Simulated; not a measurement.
**A ladder of settings on glassy 66SiO2-6Al2O3-14Na2O-14Li2O (mol %) (109 atoms)**

One fixed geometry of glassy 66SiO2-6Al2O3-14Na2O-14Li2O (mol %) (109 atoms) is solved on a ladder of settings. A setting counts as converged where the r.m.s. difference of forces stays under 1 % of the r.m.s. force.

Program: an electronic-structure code. Level of theory: Kohn-Sham DFT, PBE, PAW (set soft_2), plane waves. Results are calculated unless marked as measured.

### Step 1. Starting point

The cell holds 109 atoms: 23 Si, 4 Al, 10 Na, 10 Li and 62 O. Its edges and angles: a = 11.072 Å, b = 11.072 Å, c = 11.072 Å, α = 90.0°, β = 90.0°, γ = 90.0°. 109 atoms (23 Si, 4 Al, 10 Na, 10 Li, 62 O) placed at random at 2.41 g/cm³, melted at 4000 K for 10 ps at fixed volume with the Morse and Coulomb pair potential with partial charges (Pedone, Malavasi, Menziani, Cormack and Segre, J. Phys. Chem. B 110, 11780 (2006)). Quenched from 4000 K to 300 K at 50 K/ps and fixed volume, held 10 ps at zero pressure, then minimised at fixed cell.

Limits known from the start: The quench rate of 50 K/ps is orders of magnitude faster than experiment, which tends to freeze in extra defects. The network of bonds at the start is that of the classical potential that made the cell, and needn't be the one that DFT or experiment would give. The Brillouin zone is sampled at Γ only, in a cell whose shortest periodic width is 11 Å.

### Step 2. Plane-wave single point

This run is the reference for what follows, at a cutoff of 420 eV.

Input file input.yaml:

```yaml
crystal:
  lattice:
    - [11.07229, 0.0, 0.0]
    - [0.0, 11.07229, 0.0]
    - [0.0, 0.0, 11.07229]
  atoms:
    - { symbol: Si, position: [0.00692, 0.46353, 0.19083] }
    - { symbol: Si, position: [0.23316, 0.33918, 0.29396] }
    - { symbol: Si, position: [0.58648, 0.17954, 0.06398] }
    - { symbol: Si, position: [0.62103, 0.43747, 0.46382] }
    - { symbol: Si, position: [0.24532, 0.7092, 0.36003] }
    - { symbol: Si, position: [0.96716, 0.89121, 0.90077] }
    - { symbol: Si, position: [0.33263, 0.85661, 0.59728] }
    - { symbol: Si, position: [0.69034, 0.93677, 0.93033] }
    - { symbol: Si, position: [0.4814, 0.02213, 0.27522] }
    - { symbol: Si, position: [0.86671, 0.2639, 0.87209] }
    - { symbol: Si, position: [0.76772, 0.62284, 0.62773] }
    - { symbol: Si, position: [0.23136, 0.19106, 0.52666] }
    - { symbol: Si, position: [0.49025, 0.08141, 0.54193] }
    - { symbol: Si, position: [0.17514, 0.56386, 0.58082] }
    - { symbol: Si, position: [0.44208, 0.5268, 0.25357] }
    - { symbol: Si, position: [0.71452, 0.09246, 0.70273] }
    - { symbol: Si, position: [0.07239, 0.84815, 0.16106] }
    - { symbol: Si, position: [0.64324, 0.79784, 0.32605] }
    - { symbol: Si, position: [0.42315, 0.45206, 0.6717] }
    - { symbol: Si, position: [0.00218, 0.75064, 0.65693] }
    - { symbol: Si, position: [0.12664, 0.51768, 0.9305] }
    - { symbol: Si, position: [0.03527, 0.32065, 0.64917] }
    - { symbol: Si, position: [0.84785, 0.22919, 0.13761] }
    - { symbol: Al, position: [0.19795, 0.06458, 0.28918] }
    - { symbol: Al, position: [0.842, 0.6784, 0.16078] }
    - { symbol: Al, position: [0.85226, 0.54292, 0.88857] }
    - { symbol: Al, position: [0.25203, 0.27232, 0.81009] }
    - { symbol: Na, position: [0.61363, 0.37765, 0.83496] }
    - { symbol: Na, position: [0.0987, 0.11402, 0.02036] }
    - { symbol: Na, position: [0.93655, 0.73689, 0.39458] }
    - { symbol: Na, position: [0.933, 0.00892, 0.41082] }
    - { symbol: Na, position: [0.40555, 0.45647, 0.97188] }
    - { symbol: Na, position: [0.8988, 0.44612, 0.43238] }
    - { symbol: Na, position: [0.58315, 0.7063, 0.79929] }
    - { symbol: Na, position: [0.41062, 0.01305, 0.83128] }
    - { symbol: Na, position: [0.79724, 0.94819, 0.18912] }
    - { symbol: Na, position: [0.68691, 0.47052, 0.10908] }
    - { symbol: Li, position: [0.79537, 0.8875, 0.55444] }
    - { symbol: Li, position: [0.54484, 0.779, 0.58284] }
    - { symbol: Li, position: [0.81804, 0.2028, 0.48388] }
    - { symbol: Li, position: [0.16654, 0.04552, 0.78162] }
    - { symbol: Li, position: [0.982, 0.01742, 0.6477] }
    - { symbol: Li, position: [0.22647, 0.75216, 0.79697] }
    - { symbol: Li, position: [0.33462, 0.20365, 0.04764] }
    - { symbol: Li, position: [0.67026, 0.18657, 0.32409] }
    - { symbol: Li, position: [0.58262, 0.70353, 0.07705] }
    - { symbol: Li, position: [0.38184, 0.65619, 0.83572] }
    - { symbol: O, position: [0.31007, 0.52295, 0.60945] }
    - { symbol: O, position: [0.24138, 0.93691, 0.67129] }
    - { symbol: O, position: [0.00484, 0.54167, 0.85917] }
    - { symbol: O, position: [0.76755, 0.56346, 0.75861] }
    - { symbol: O, position: [0.34787, 0.4091, 0.24377] }
    - { symbol: O, position: [0.24562, 0.30648, 0.4359] }
    - { symbol: O, position: [0.70054, 0.25306, 0.12008] }
    - { symbol: O, position: [0.49797, 0.55437, 0.12654] }
    - { symbol: O, position: [0.81074, 0.0618, 0.60482] }
    - { symbol: O, position: [0.1855, 0.38741, 0.89287] }
    - { symbol: O, position: [0.60378, 0.83145, 0.95859] }
    - { symbol: O, position: [0.83235, 0.90817, 0.95808] }
    - { symbol: O, position: [0.91867, 0.34922, 0.16829] }
    - { symbol: O, position: [0.48208, 0.52482, 0.77984] }
    - { symbol: O, position: [0.45319, 0.94238, 0.56746] }
    - { symbol: O, position: [0.28592, 0.79983, 0.46927] }
    - { symbol: O, position: [0.89727, 0.19498, 0.00025] }
    - { symbol: O, position: [0.70224, 0.71486, 0.21966] }
    - { symbol: O, position: [0.00415, 0.012, 0.83455] }
    - { symbol: O, position: [0.13197, 0.683, 0.65717] }
    - { symbol: O, position: [0.56403, 0.90684, 0.25583] }
    - { symbol: O, position: [0.75664, 0.86412, 0.38416] }
    - { symbol: O, position: [0.38688, 0.76443, 0.69414] }
    - { symbol: O, position: [0.52268, 0.41997, 0.5713] }
    - { symbol: O, position: [0.22715, 0.61585, 0.91173] }
    - { symbol: O, position: [0.96683, 0.79266, 0.79234] }
    - { symbol: O, position: [0.54632, 0.48046, 0.346] }
    - { symbol: O, position: [0.1632, 0.61209, 0.44289] }
    - { symbol: O, position: [0.3646, 0.14865, 0.55268] }
    - { symbol: O, position: [0.9108, 0.64968, 0.5984] }
    - { symbol: O, position: [0.70802, 0.74999, 0.63771] }
    [... 25 atom lines left out ...]
    - { symbol: O, position: [0.53093, 0.08566, 0.4017] }
    - { symbol: O, position: [0.06387, 0.85847, 0.01082] }
    - { symbol: O, position: [0.16464, 0.09725, 0.44008] }
    - { symbol: O, position: [0.9595, 0.28394, 0.53933] }
    - { symbol: O, position: [0.91999, 0.56433, 0.24481] }
    - { symbol: O, position: [0.55973, 0.73459, 0.4154] }
kpoints:
  mp_grid: { grid: [1, 1, 1] }
hamiltonian:
  xc: pbe
scf:
  occupations: { method: fermi_dirac, width: 0.05 }
output:
  forces: true
  stress: true
  populations: true
  dos:
    method: { smearing: { sigma: 0.1 } }
    de: 0.1
    projected: { site_lists: { Al: [Al], Li: [Li], Na: [Na], O: [O], Si: [Si] } }
  eigenvalues: true
  write_density: true
  write_potential: true
  volumetric_format: npy
```

On the command line:

```bash
> dft run input.yaml --threads 4 --pin off --max-ram 8192MiB --backend cpu --events-out ev --progress --plain --runs-dir out
```

Numbers of over 12 decimals in the logs are rounded to 6 here.

Output:

```text
Engine: dft, x86_64-unknown-linux-gnu
Pseudopotentials: kind: paw
Pseudopotential: Si, paw, valence charge 4, recommended cutoff 420 eV (normal), Si.paw
Pseudopotential: Al, paw, valence charge 3, recommended cutoff 420 eV (normal), Al.paw
Pseudopotential: Na, paw, valence charge 9, recommended cutoff 420 eV (normal), Na.paw
Pseudopotential: Li, paw, valence charge 3, recommended cutoff 420 eV (normal), Li.paw
Pseudopotential: O, paw, valence charge 6, recommended cutoff 420 eV (normal), O.paw
Functional definition: PBE
  parameter kappa = 0.804
  parameter beta = 0.066725
  exchange = pbe_x(kappa = kappa, mu = beta*pi^2/3)
  correlation = pbe_c(beta = beta)
Crystal: 109 atoms, lattice volume = 1357.414 Å³
Basis set: ecut = 420 eV, 26745 PW (Γ), exchange–correlation on 150×150×150 points (8 copies of the dense FFT grid, shifted against one another)
Bands: 407, of which v1, the nominal top of the filled ones, is band 298 counted from 1 (297 counted from 0)
Symmetry: 1 space group operations
Space group: P1 (ITA 1), of the structure as read, at distance tolerance 1.1e-4 Å
k-points: 1
Non-local potential: Si, projectors of the file, l = 0: 2, l = 1: 2, l = 2: 2
Non-local potential: Al, projectors of the file, l = 0: 2, l = 1: 2, l = 2: 1
Non-local potential: Na, projectors of the file, l = 0: 3, l = 1: 2, l = 2: 1
Non-local potential: Li, projectors of the file, l = 0: 3, l = 1: 2, l = 2: 1
Non-local potential: O, projectors of the file, l = 0: 2, l = 1: 2, l = 2: 1
PAW form: soft (Blöchl's): semilocal exchange-correlation on the pseudo side does not see the compensation charge
PAW one-centre angular grid: Si, 110 points (default); XC on 64 Gauss nodes
PAW one-centre angular grid: Al, 110 points (default); XC on 64 Gauss nodes
PAW one-centre angular grid: Na, 110 points (default); XC on 64 Gauss nodes
PAW one-centre angular grid: Li, 110 points (default); XC on 64 Gauss nodes
PAW one-centre angular grid: O, 110 points (default); XC on 64 Gauss nodes
Initial density: superposition of atomic densities (neutral atoms: chi_scale 0, normalization atom), corrected by the library's trained network
Initial wavefunctions: pseudopotential atomic-orbital guess
Functional: x = pbe(κ = 0.804, μ = 0.219515), c = pbe(β = 0.066725)
SCF iter   1: F=—  HF=-68980.860721 eV  |F-HF|=—  |Δ(HF+E_count)|=         —  Δρ=2.00e-3  dr2=8.62e-2  ethr=1.77e-3  ⟨swp⟩=5.0  Hψ=1703  notcnv=0  defer=98
preconditioner: auto → Resta (q_TF=auto, 2.379 Å⁻¹)  ε∞=2.8  [insulator: Δε(μ)=2.700 eV  Ē_g=17.482 eV  σ=0.050 eV  W_gap=1.00  n_scr=304 (ndim 8)  ℏωp=23.8 eV  f_vac=0.122  D(μ)=0.00/eV (n_scr^D=0)  ε∞_Penn≈2.8]
SCF iter   2: F=—  HF=-68980.852990 eV  |F-HF|=—  |Δ(HF+E_count)|=   7.73e-3  Δρ=1.09e-3  dr2=2.16e-2  ethr=1.45e-5  ⟨swp⟩=2.0  Hψ=726  notcnv=0  defer=98
SCF iter   3: F=—  HF=-68980.854227 eV  |F-HF|=—  |Δ(HF+E_count)|=   1.24e-3  Δρ=5.35e-4  dr2=5.82e-3  ethr=3.62e-6  ⟨swp⟩=2.0  Hψ=511  notcnv=0  defer=98
SCF iter   4: F=—  HF=-68980.853707 eV  |F-HF|=—  |Δ(HF+E_count)|=   5.19e-4  Δρ=1.72e-4  dr2=5.06e-4  ethr=9.77e-7  ⟨swp⟩=2.0  Hψ=509  notcnv=0  defer=98
SCF iter   5: F=—  HF=-68980.853784 eV  |F-HF|=—  |Δ(HF+E_count)|=   7.67e-5  Δρ=1.10e-4  dr2=1.34e-4  ethr=8.49e-8  ⟨swp⟩=2.0  Hψ=586  notcnv=0  defer=98
SCF iter   6: F=—  HF=-68980.853738 eV  |F-HF|=—  |Δ(HF+E_count)|=   4.55e-5  Δρ=2.69e-5  dr2=9.83e-6  ethr=2.25e-8  ⟨swp⟩=2.0  Hψ=545  notcnv=0  defer=98
SCF iter   7: F=—  HF=-68980.851354 eV  |F-HF|=—  |Δ(HF+E_count)|=   2.38e-3  Δρ=1.15e-5  dr2=1.63e-6  ethr=1.65e-9  ⟨swp⟩=2.0  Hψ=705  notcnv=0  defer=99
SCF iter   8: F=—  HF=-68980.851356 eV  |F-HF|=—  |Δ(HF+E_count)|=   1.28e-6  Δρ=5.78e-6  dr2=3.94e-7  ethr=2.74e-10  ⟨swp⟩=2.0  Hψ=586  notcnv=0  defer=99
SCF iter   9: F=-68980.851356 eV  HF=-68980.851356 eV  |F-HF|=4.21e-9  |Δ(HF+E_count)|=   9.74e-8  Δρ=2.25e-6  dr2=6.21e-8  ethr=1.68e-11  ⟨swp⟩=20.0  Hψ=3588  notcnv=0
SCF 1 converged in 9 iterations: F = -68980.851356 eV  dr2 = 6.21e-8
  greatest PAW one-centre occupation: 1.000 electrons in one spin orbital (limit 2), on the Li atom at site 40 (counted from 0), in its partial waves of l = 0
WARN: The input density's exchange-correlation potential varies sharply where the density is thin. Do not read a vacuum level from v_tot or v_xc, or from such a field of the output density. On a cell that repeats whose density bears no net charge and no dipole along the vacuum's axis use v_es (v_loc + v_h of the components); [...]
SCF converged after 9 iterations
Free energy (F): -68980.851356 eV
Harris-Foulkes:  -68980.851356 eV  (|F-HF|=4.21e-9)
Internal energy: -68980.851356 eV  (E = F + TS)
E sigma→0 (E₀):  -68980.851356 eV
Fermi energy:    5.955380 eV
--- Per-component energies (eV) ---
  E_band       = -4640.374023
  E_kinetic    = 13673.879714
  E_local      = -45046.499761  (includes V_loc(G=0)·N_el)
  E_nonlocal   = 4408.288572
  E_hartree    = 16487.885560
  E_xc         = -6576.842641
  E_vxc        = -7768.855434  (∫ρ·V_xc dr)
  E_paw        = -26369.618862  (= ΣΔE_a)
  E_vpaw       = -2883.108021  (= ΣTr[D̂ρ^β])
  E_aug_tail   = 0.158539  (compensation charges beyond the density's cutoff)
  E_ewald      = -25558.102477
  E_smearing   = -0.000000  (= −TS)
  E_closure    = -0.000000  (closes the sum)
  Σ components = -68980.851356   (vs F -68980.851356, Δ=0.00e0)
--- Forces (eV/Å), atoms counted from 1 ---
  atom   1  Si     0.94909104    -0.23342385    -2.10156344
  atom   2  Si     0.06448498    -1.14049120     0.49940488
  atom   3  Si     1.62206431    -2.03721658     0.03046455
  atom   4  Si    -0.57734951     0.49581124     0.70190010
  atom   5  Si     0.10433209    -0.42809705     1.39450320
  atom   6  Si    -0.12214108     0.31347597    -0.59537707
  atom   7  Si    -0.30245303     0.72999879     0.07582880
  atom   8  Si     0.58851452     1.57186747    -0.06197267
  atom   9  Si     0.18198352    -0.36769392     0.89251081
  atom  10  Si    -0.30924677     0.48855057     0.23087302
  atom  11  Si     0.37812805     0.74596296     0.37006586
  atom  12  Si     0.06791141     0.65409036    -2.21465334
  atom  13  Si    -1.12070689    -1.61967534    -1.08391448
  atom  14  Si     0.43347873     0.03463122     0.24979105
[...]
atom 108  O     -0.60212551     0.61894891     1.50893440
  atom 109  O     -1.61058031    -1.24908752     1.60469252
  max |Σ_I F_I| component: 1.06e-4 eV/Å
--- Stress (GPa, compression-positive) ---
        6.752183       0.347383       0.020015
        0.347383       7.767902      -0.249497
        0.020013      -0.249498       3.960433
  P = ⅓ Tr σ = 6.1602 GPa (61.602 kbar)
--- Band table (eV) ---
  k-point 0: bands = ["-47.4451", "-47.3404", "-46.8175", "-46.7420", [... 391 levels ...], "14.2849", "14.3224", "14.3414", "14.3932", "14.4162", "14.4880", "14.4989", "14.5657", "14.6201", "14.6872", "14.7148", "14.7499"]
--- Löwdin populations: 109 sites ---
  site symbol       q [e]
     0     Si      2.2596
     1     Si      2.2323
     2     Si      2.3374
[...]
108      O      6.9413
  spilling = 0.010849 (of n_electrons = 596.000000)
```

The job ended after 17 s (4 threads of Intel Xeon Platinum 8488C (Sapphire Rapids), shared host; peak memory 1.9 GiB).

The program notes that the exchange-correlation potential is rough where the density is thin.

The run gave:

* free energy: -68980.8514 eV
* free energy per atom: -632.8518 eV/atom
* SCF cycles: 9
* pressure: 6.16 GPa
* r.m.s. force component: 0.8748 eV/Å
* longest force: 3.011 eV/Å
* Fermi energy: 5.955 eV
* gap (highest filled to lowest empty level): 2.457 eV
* spilling of the projection: 0.01085

The r.m.s. force component of 0.87 eV/Å and the pressure of 6.2 GPa set the scale for the differences below.

### Step 3. Cutoff 200 eV

The basis is cut, and this run measures the price in accuracy. It goes from 420 to 200 eV.

input.yaml, the sections that differ from step 2:

```yaml
output:
  forces: true
  stress: true
  populations: intrinsic
  dos:
    method: { smearing: { sigma: 0.15 } }
    de: 0.1
    projected: { site_lists: { Al: [Al], Li: [Li], Na: [Na], O: [O], Si: [Si] } }
  eigenvalues: true
basis:
  ecutwfc: "200 eV"
# crystal, kpoints, hamiltonian, scf: as in step 2
```

Output:

```text
Warning: basis.ecutwfc = 200 eV is below the records' recommended 420 eV, and the density's cutoff is lower with it unless basis.ecutrho_ratio is high enough to keep the records' density cutoff: compare with a run at a higher cutoff
[...]
Crystal: 109 atoms, lattice volume = 1357.414 Å³
Basis set: ecut = 200 eV, 8733 PW (Γ), exchange–correlation on 108×108×108 points (8 copies of the dense FFT grid, shifted against one another)
Bands: 407, of which v1, the nominal top of the filled ones, is band 298 counted from 1 (297 counted from 0)
Symmetry: 1 space group operations
[...]
k-points: 1
[...]
SCF iter   1: F=—  HF=-68567.446967 eV  |F-HF|=—  |Δ(HF+E_count)|=         —  Δρ=1.33e-1  dr2=9.47e1  ethr=1.77e-3  ⟨swp⟩=6.0  Hψ=1793  notcnv=0  defer=38
[...]
SCF iter  11: F=-68534.201975 eV  HF=-68534.201975 eV  |F-HF|=3.94e-9  |Δ(HF+E_count)|=   5.98e-8  Δρ=1.01e-6  dr2=1.29e-8  ethr=1.68e-11  ⟨swp⟩=16.0  Hψ=2123  notcnv=0
SCF 1 converged in 11 iterations: F = -68534.201975 eV  dr2 = 1.29e-8
[...]
SCF converged after 11 iterations
Free energy (F): -68534.201975 eV
[...]
Internal energy: -68534.201975 eV  (E = F + TS)
E sigma→0 (E₀):  -68534.201975 eV
Fermi energy:    5.859022 eV
[...]
--- Forces (eV/Å), atoms counted from 1 ---
  atom   1  Si     0.98936119    -0.12378867    -1.98646400
  atom   2  Si     0.05348067    -0.82979202     0.35744154
  atom   3  Si     1.24087049    -1.63055772    -0.23850385
  atom   4  Si    -0.58530129     0.18793402     0.52524743
  atom   5  Si     0.52269100    -0.39299888     1.17805113
  atom   6  Si    -0.17575123     0.59136361    -0.87549203
  atom   7  Si    -0.70942279     0.67152437     0.39407888
  atom   8  Si     0.23561683     1.11712371    -0.13264701
  atom   9  Si    -0.12920245    -0.70022440     0.61719041
  atom  10  Si    -0.31472382     0.64987643     0.19290370
  atom  11  Si    -0.04130771     0.92798300     0.54770471
  atom  12  Si     0.32380970     0.29899818    -2.29472909
  atom  13  Si    -1.13323688    -1.45007426    -0.87781359
  atom  14  Si     0.63008612    -0.15549349     0.29620095
[...]
atom 108  O     -0.55935360    -0.15549808     2.29601457
  atom 109  O     -1.68267987    -1.16088112     1.75030159
  max |Σ_I F_I| component: 1.74e-3 eV/Å
--- Stress (GPa, compression-positive) ---
        8.254365       0.219365      -0.075874
        0.219365       8.434265       0.033371
       -0.075878       0.033371       5.475796
  P = ⅓ Tr σ = 7.3881 GPa (73.881 kbar)
--- Band table (eV) ---
[...]
--- intrinsic populations: 109 sites ---
  site symbol       q [e]
     0     Si      2.1959
     1     Si      2.1690
     2     Si      2.2745
[...]
108      O      7.0737
  spilling = -0.000000 (of n_electrons = 596.000000)
```

Wall time 7.2 s (4 threads); peak memory 0.93 GiB.

The program notes that the cutoff lies under the one recommended for these potentials.

Forces differ from the reference by 246 meV/Å r.m.s., 28 % of their size, far over a tolerance of 1 %; the energy by +4098 meV/atom, the pressure by +1.2 GPa and the gap by -0.35 eV. The setting is coarser than the default on purpose.

### Step 4. Functional r2SCAN (500 eV)

The meta-GGA r2SCAN uses the kinetic energy density as well as the density and its gradient. Besides, the cutoff goes from 420 to 500 eV.

This step: Kohn-Sham DFT, r2SCAN, PAW (set soft_2), plane waves.

Changes to input.yaml since step 3:

```diff
@@ -10,3 +10,3 @@
 hamiltonian:
-  xc: pbe
+  xc: r2scan
 scf:
@@ -16,3 +16,3 @@
   stress: true
-  populations: intrinsic
+  populations: true
   dos:
@@ -22,3 +22 @@
   eigenvalues: true
-basis:
-  ecutwfc: "200 eV"
```

Output:

```text
[...]
Crystal: 109 atoms, lattice volume = 1357.414 Å³
Basis set: ecut = 500 eV, 34457 PW (Γ), exchange–correlation on 324×324×324 points (64 copies of the dense FFT grid, shifted against one another)
Bands: 407, of which v1, the nominal top of the filled ones, is band 298 counted from 1 (297 counted from 0)
Symmetry: 1 space group operations
[...]
k-points: 1
[...]
SCF iter   1: F=—  HF=-69179.208840 eV  |F-HF|=—  |Δ(HF+E_count)|=         —  Δρ=7.85e-3  dr2=8.19e-1  dr2_τ=7.56e0  ethr=1.77e-3  ⟨swp⟩=5.0  Hψ=1699  notcnv=0  defer=98
[...]
SCF iter   8: F=—  HF=-69181.965149 eV  |F-HF|=—  |Δ(HF+E_count)|=   2.79e-6  Δρ=7.82e-6  dr2=7.64e-7  dr2_τ=8.56e-8  ethr=5.49e-10  ⟨swp⟩=2.0  Hψ=580  notcnv=0  defer=105
SCF iter   9: F=-69181.965150 eV  HF=-69181.965150 eV  |F-HF|=1.35e-7  |Δ(HF+E_count)|=   2.31e-7  Δρ=1.85e-6  dr2=7.07e-8  dr2_τ=4.65e-9  ethr=1.68e-11  ⟨swp⟩=13.0  Hψ=2870  notcnv=0
SCF 1 converged in 9 iterations: F = -69181.965150 eV  dr2 = 7.07e-8
[...]
SCF converged after 9 iterations
Free energy (F): -69181.965150 eV
[...]
Internal energy: -69181.965150 eV  (E = F + TS)
E sigma→0 (E₀):  -69181.965150 eV
Fermi energy:    5.843596 eV
[...]
Σ components = -69181.965150   (vs F -69181.965150, Δ=0.00e0)
--- Forces (eV/Å), atoms counted from 1 ---
  atom   1  Si     0.95990858    -0.27264927    -2.10911898
  atom   2  Si     0.03809156    -1.15172081     0.49945670
  atom   3  Si     1.62748279    -2.03495663     0.03266202
  atom   4  Si    -0.58688749     0.45829370     0.72481508
[...]
atom 109  O     -1.31577331    -1.01855988     1.29808048
  max |Σ_I F_I| component: 1.80e-4 eV/Å
--- Stress (GPa, compression-positive) ---
        2.297152       0.339216       0.039812
        0.339215       3.449460      -0.202555
        0.039806      -0.202553      -0.644025
  P = ⅓ Tr σ = 1.7009 GPa (17.009 kbar)
--- Band table (eV) ---
[...]
--- Löwdin populations: 109 sites ---
  site symbol       q [e]
     0     Si      2.1921
     1     Si      2.1671
     2     Si      2.2696
[...]
108      O      6.9734
  spilling = 0.010820 (of n_electrons = 596.000000)
```

Run time: 39 s. Hardware: 4 threads; peak memory 3.7 GiB.

Forces differ from the reference by 134 meV/Å r.m.s., 15 % of their size; the pressure by -4.5 GPa and the gap by +0.51 eV. It took 39 s and 9 cycles; the reference's time can't be set against it, since the two runs asked for unlike analyses.

(Continued in part 2 of 2.)

[Logs are printed without paths, hosts, clocks, repeated set-up lines and the standing remarks that a program may print on its own settings, such as how far it seeks lower states.]

[Hosts, paths, dates, database ids (printed as entryN), source tags and the programs' standing remarks are cut or masked in the printed files.]
